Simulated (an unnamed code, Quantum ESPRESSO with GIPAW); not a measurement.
## 7Li and 35Cl NMR of LiCl, calculated

Wanted: NMR shieldings for each site of LiCl.

Calculated with Quantum ESPRESSO with GIPAW 8.0dev (patched build); DFT, PBE, plane-wave PAW (pslibrary 1.0.0 recipes), scalar-relativistic, GIPAW; a patched development version of the program.

The database entry behind the starting cell differs from later determinations by our own check (0.1 to 0.3 % short, probably kX units), so it need not match the best structure at ambient conditions.

**1. The structure**

The structure is cubic, space group Fm-3m (No. 225). The conventional cell has a = 5.130 Å, b = 5.130 Å, c = 5.130 Å, α = 90.00°, β = 90.00°, γ = 90.00°. Nearest to Cl lie 6 Li at 2.56 Å. Li has 6 Cl at 2.56 Å nearest. Farther neighbours and most contacts between anions are not listed.

The cell is an entry of the Crystallography Open Database; it need not be the form that is stable at ambient conditions.

**2. Ground state**

The shielding is a linear response of the occupied states, which this run provides. It is converged far beyond what an energy needs, since the response uses the wavefunctions themselves. No empty states are asked for: the response is solved without them. The mesh has a spacing of 0.36 Å⁻¹ at most. The PAW files were made with ld1.x from the pslibrary 1.0.0 recipes, with GIPAW reconstruction switched on.

File scf.in:

```
&control
  calculation = 'scf'
  prefix = 'x'
  outdir = './tmp/'
  pseudo_dir = './'
/
&system
  ibrav = 0
  nat = 2
  ntyp = 2
  ecutwfc = 55
  ecutrho = 330
  nbnd = 5
/
&electrons
  conv_thr = 1.0d-10
  mixing_beta = 0.7
  electron_maxstep = 100
/
ATOMIC_SPECIES
  Cl 35.450 Cl.pbe-n-kjpaw_psl.1.0.0-gipaw.UPF
  Li 6.940 Li.pbe-sl-kjpaw_psl.1.0.0-gipaw.UPF
CELL_PARAMETERS angstrom
  0.00000000 2.56477000 2.56477000
  2.56477000 0.00000000 2.56477000
  2.56477000 2.56477000 0.00000000
ATOMIC_POSITIONS crystal
  Cl 0.50000000 0.50000000 0.50000000
  Li 0.00000000 0.00000000 0.00000000
K_POINTS automatic
  6 6 6 0 0 0
```

On the command line:

```console
$ mpirun -np 4 pw.x -nk 4 -in scf.in > scf.out
```

The log of the run:

```text
using ibrav=0 with symmetry is DISCOURAGED, use correct ibrav instead

     bravais-lattice index     =            0
     lattice parameter (alat)  =       6.8543  a.u.
     unit-cell volume          =     227.7046 (a.u.)^3
     number of atoms/cell      =            2
     number of atomic types    =            2
     number of electrons       =        10.00
     number of Kohn-Sham states=            5
     kinetic-energy cutoff     =      55.0000  Ry
     charge density cutoff     =     330.0000  Ry
     scf convergence threshold =      1.0E-10
     mixing beta               =       0.7000
     number of iterations used =            8  plain     mixing
     Exchange-correlation= SLA-PW-PBX-PBC
                           (   1   4   3   4   0   0   0)
[...]
Cl                7.00    35.45000     Cl( 1.00)
     Li                3.00     6.94000     Li( 1.00)

     48 Sym. Ops., with inversion, found
[...]
number of k points=    16
[...]
Dense  grid:    23049 G-vectors     FFT dimensions: (  40,  40,  40)

     Smooth grid:    12507 G-vectors     FFT dimensions: (  36,  36,  36)

     Check: negative core charge=   -0.000002

     Initial potential from superposition of free atoms

     starting charge       9.9954, renormalised to      10.0000
     Starting wfcs are    9 randomized atomic wfcs

     Self-consistent Calculation

     iteration #  1     ecut=    55.00 Ry     beta= 0.70
     Davidson diagonalization with overlap
     ethr =  1.00E-02,  avg # of iterations =  1.0

     Threshold (ethr) on eigenvalues was too large:
     Diagonalizing with lowered threshold

     Davidson diagonalization with overlap
     ethr =  2.99E-04,  avg # of iterations =  3.3

     total energy              =     -94.63409078 Ry
     estimated scf accuracy    <       0.02350776 Ry

     iteration #  2     ecut=    55.00 Ry     beta= 0.70
     Davidson diagonalization with overlap
     ethr =  2.35E-04,  avg # of iterations =  2.4

     total energy              =     -94.64131437 Ry
     estimated scf accuracy    <       0.00369076 Ry

     iteration #  3     ecut=    55.00 Ry     beta= 0.70
[...]
total energy              =     -94.64221820 Ry
     estimated scf accuracy    <       0.00012132 Ry

[...]
total energy              =     -94.64233203 Ry
[...]
iteration # 10     ecut=    55.00 Ry     beta= 0.70
     Davidson diagonalization with overlap
     ethr =  5.88E-12,  avg # of iterations =  4.0

     total energy              =     -94.64233203 Ry
     estimated scf accuracy    <          1.5E-10 Ry

     iteration # 11     ecut=    55.00 Ry     beta= 0.70
     Davidson diagonalization with overlap
     ethr =  1.51E-12,  avg # of iterations =  2.1

     End of self-consistent calculation
     [one-electron energies left out]

!    total energy              =     -94.64233203 Ry
     total all-electron energy =      -938.310924 Ry
     estimated scf accuracy    <          4.5E-12 Ry

     The total energy is the sum of the following terms:
     one-electron contribution =     -10.68251698 Ry
     hartree contribution      =       8.09867670 Ry
     xc contribution           =     -14.54938143 Ry
     ewald contribution        =     -32.15486348 Ry
     one-center paw contrib.   =     -45.35424684 Ry

     convergence has been achieved in  11 iterations
[...]
JOB DONE.
```

It took 6.6 s on 4 MPI ranks of AMD EPYC 7R43, shared host; peak memory 0.39 GiB.

It converged in 11 cycles to an estimated accuracy of 4e-12 Ry, on 16 irreducible k-points.

**3. Magnetic response**

The job finds the current that a weak uniform field induces (applied as a long wave, q_gipaw) and the field that this current makes at each nucleus. On atoms with p or d valence electrons much of the paramagnetic part arises close to the nucleus, where the PAW partial waves rebuild the true states. pawproj makes the reconstruction use the PAW data sets' own projectors.

File nmr.in:

```
&inputgipaw
  job = 'nmr'
  prefix = 'x'
  tmp_dir = './tmp/'
  restart_mode = 'from_scratch'
  verbosity = 'low'
  q_gipaw = 0.01
  spline_ps = .true.
  conv_threshold = 1.0d-14
  use_nmr_macroscopic_shape = .false.
  pawproj(1) = .true.
  pawproj(2) = .true.
/
```

On the command line:

```console
$ mpirun -np 4 gipaw.x -in nmr.in > nmr.out
```

The log of the run:

```text
[banner, memory and clock lines left out]
[a note of our patched build left out]

     Parallelizing q-star over 1 images

     IMPORTANT: XC functional enforced from input :
     Exchange-correlation= PBE
                           (   1   4   3   4   0   0   0)
     Any further DFT definition will be discarded
     Please, verify this is what you really want

     Check: negative core charge=   -0.000002
[...]
alpha_pv=     87.0158 eV

     spline_ps is .false., expect some extrapolation errors

     q-space interpolation up to    66.00 Rydberg

     GIPAW job: nmr
     NMR macroscopic correction: no
[...]
Computing the magnetic susceptibility     isolve=0    ethr=  0.1000E-13
     Starting from scratch
     k-point #    1 of    16      pool #  1    cpu time:       1.3
[...]
End of magnetic susceptibility calculation

     f-sum rule (1st term):
            -9.4739         -0.0000         -0.0000
            -0.0000         -9.4739         -0.0000
            -0.0000         -0.0000         -9.4739

     f-sum rule (2nd term):
            -0.1293         -0.0000          0.0000
             0.0000         -0.1293          0.0000
            -0.0000          0.0000         -0.1293

     f-sum rule (should be    -9.5997):
            -9.6032         -0.0000         -0.0000
            -0.0000         -9.6032         -0.0000
            -0.0000         -0.0000         -9.6032

[... susceptibilities left out ...]
     Contributions to the NMR chemical shifts: -------------------------------

     Macroscopic shape contribution in ppm:                    0.00
             0.0000          0.0000          0.0000
             0.0000          0.0000          0.0000
             0.0000          0.0000          0.0000

     Core contribution in ppm:

     Atom  1  Cl  pos: (  0.707107  0.707107  0.707107)  core sigma:        1050.85
     Atom  2  Li  pos: (  0.000000  0.000000  0.000000)  core sigma:           0.00

     Bare contribution in ppm:

     Atom  1  Cl  pos: (  0.707107  0.707107  0.707107)  bare sigma:          79.58
[...]
Atom  2  Li  pos: (  0.000000  0.000000  0.000000)  bare sigma:          10.62
[...]
Diamagnetic contribution in ppm:

     Atom  1  Cl  pos: (  0.707107  0.707107  0.707107)  dia sigma:          -8.14
[...]
Atom  2  Li  pos: (  0.000000  0.000000  0.000000)  dia sigma:          71.50
[...]
Paramagnetic contribution in ppm:

     Atom  1  Cl  pos: (  0.707107  0.707107  0.707107)  para sigma:        -365.96
[...]
Atom  2  Li  pos: (  0.000000  0.000000  0.000000)  para sigma:          -1.41
[...]
Paramagnetic US occ-occ contribution in ppm:

     Atom  1  Cl  pos: (  0.707107  0.707107  0.707107)  para_oo sigma:          -0.45
[...]
Atom  2  Li  pos: (  0.000000  0.000000  0.000000)  para_oo sigma:          -0.00
[...]
Paramagnetic US L_R Q_R contribution in ppm:

     Atom  1  Cl  pos: (  0.707107  0.707107  0.707107)  para_lq sigma:         154.21
[...]
Atom  2  Li  pos: (  0.000000  0.000000  0.000000)  para_lq sigma:          -0.08
[...]
Total NMR chemical shifts in ppm: ---------------------------------------
     (adopting the Simpson convention for anisotropy and asymmetry)-----------

     Atom  1  Cl  pos: (  0.707107  0.707107  0.707107)  Total sigma:         910.10
           910.0994          0.0000         -0.0000
             0.0000        910.0994          0.0000
             0.0000          0.0000        910.0994

     Cl      1    anisotropy:     -0.00    eta:    0.0000
[...]
Atom  2  Li  pos: (  0.000000  0.000000  0.000000)  Total sigma:          80.62
            80.6225          0.0000         -0.0000
             0.0000         80.6225          0.0000
            -0.0000         -0.0000         80.6225

     Li      2    anisotropy:      0.00    eta:    0.0000
[...]
```

It took 28 s on 4 MPI ranks; peak memory 0.26 GiB.

The f-sum rule is met to 0.0035 of 9.6 (0.04 %). Converged shieldings require that this miss be small, but a small miss does not prove them.

From the symmetric part of each tensor, with principal values σ11 ≤ σ22 ≤ σ33: σ_iso is their mean, the span is σ33 − σ11 and the skew 3(σ_iso − σ22)/span. (gipaw.x prints an anisotropy in another convention.)

```tsv
site	atom no.	atoms in cell	σ_iso (ppm)	span (ppm)	skew
Cl	1	1	910.1	0.0	-
Li	2	1	80.62	0.00	-
```

The macroscopic shape term is switched off. For a spherical sample the valence susceptibility of this run would add about 11 ppm to every site, a rough estimate, since the susceptibility converges slowly and lacks part of the PAW terms. Differences within the crystal don't depend on it, but shieldings of different compounds can't be compared to better than a few ppm without it.

Cl and Li sit on cubic site symmetry, where the tensor must be isotropic.

How the isotropic values are made up (ppm). The core part is that of the free atom's core; bare is the current of the smooth valence states; the last two are what the PAW spheres add to the diamagnetic and the paramagnetic current:

```tsv
site	core	bare	reconstruction, dia	reconstruction, para
Cl	1050.8	79.6	-8.1	-212.2
Li	0.0	10.6	71.5	-1.5
```

The quadrupolar nuclei (7Li and 35Cl) sit on sites where the field gradient vanishes by symmetry, so they have no quadrupolar coupling.

**4. Sites, surroundings and shifts**

A shielding is counted from the bare nucleus and a shift from a reference compound, with the opposite sign. Here the reference is a mean over several measured solids, with the slope held at one.

To turn shieldings into shifts, lines fitted to measured solids are used. 7Li: δ = (87.58 − σ), zero at aqueous Li+, fitted to 4 measured values, from Li2O, Li2S, LiBr and LiF, with a scatter of 0.53 ppm r.m.s. (this compound left out), with σ taken with the shape term of a sphere (10.5 ppm here). Kinds of site that fitted badly were split off after the misses were seen, so the scatter is that of the points kept.

Covalently bonded atoms count as neighbours within 1.18 times the sum of their radii. Otherwise a cation's neighbours lie within 1.2 times its shortest bond (1.3 for large cations, each anion's radius taken off where they differ), and an anion's are the cations that count it.

```tsv
site	atom no.	atoms in cell	surroundings	bonds (Å)	δ_iso (ppm)
Cl	1	1	bound to Li6	2.565	-
Li	2	1	LiCl6	2.565	-3.55
```

Simulated spectrum, 7Li fast MAS, 14.1 T (233.3 MHz), lines broadened by 0.5 ppm; rigid lattice, with dipolar and J couplings and satellite transitions left out: a single narrow line at -3.55 ppm.

**5. What the settings change**

Each row names what was changed: another mesh tests the sampling of the zone; another cutoff tests the basis; another functional shows how far the paramagnetic term hangs on the exchange-correlation form.

Changes of σ_iso (ppm) against the run above (PBE, cutoffs 55 and 330 Ry, mesh 6×6×6, 2.3 min). Times are CPU times of pw.x and gipaw.x together, on 4 MPI ranks of AMD EPYC 7R43, shared host; on a shared host they are rough. A run is marked as doubtful where the f-sum miss passes 0.015 electrons, or that much for each three atoms in larger cells (with Tl, Pb, Hg, Bi or Sn a third of that, or a mesh spacing over 0.26 Å⁻¹), or where the susceptibility is unphysically large.

```tsv
run	CPU time	f-sum miss	Cl	Li
mesh 7×7×7	2.8 min	7.0e-4	+1.4	+0.01
cutoffs 40 and 330 Ry (coarse on purpose)	1.8 min	0.0038	+1.2	+0.09
mesh 4×4×4 (marked)	84 s	0.071	-26.0	-0.26
Wu-Cohen	2.2 min	0.0040	-14.8	-0.13
cutoffs 70 and 420 Ry	2.7 min	0.0035	-0.3	-0.02
```

The largest move is -26.0 ppm, on Cl, from mesh 4×4×4.

**6. What came out**

```json
{
  "7Li shift": "-3.55 ppm",
  "35Cl shielding without shape term": "910.1 ppm"
}
```

**Reading.** 7Li has one site (LiCl6), with isotropic shift -3.55 ppm. Going to mesh 7×7×7 changes no isotropic shielding by more than 1.4 ppm, a first measure of the error left in that respect. Going to cutoffs 70 and 420 Ry changes no isotropic shielding by more than 0.34 ppm, so the main run is converged in that respect. The largest change with the functional is 14.8 ppm in absolute shielding; part of that drops out once each functional has its own reference line. This build of gipaw.x prints that it is not audited and that its numbers are no references by themselves. It also reports spline_ps as false although the input sets it; why was not traced. pw.x warned of eigenvalues not converged in some cycles of 1 ground-state run, which then met the threshold. 1 further run of this session failed or came with warnings and is not shown (1 ended with a warning from the program).

[Banner, clock, file and message-heading lines were taken out of the pw.x and gipaw.x logs.]

[Logs are printed without paths, hosts, clocks, repeated set-up lines and the standing remarks that a program may print on its own settings, such as how far it seeks lower states.]

[Hosts, paths, dates, database ids (printed as entryN), source tags and the programs' standing remarks are cut or masked in the printed files.]

[Where no reference line passes its bar on scatter, no shift is given, so a measured shift of this compound may stand uncompared.]
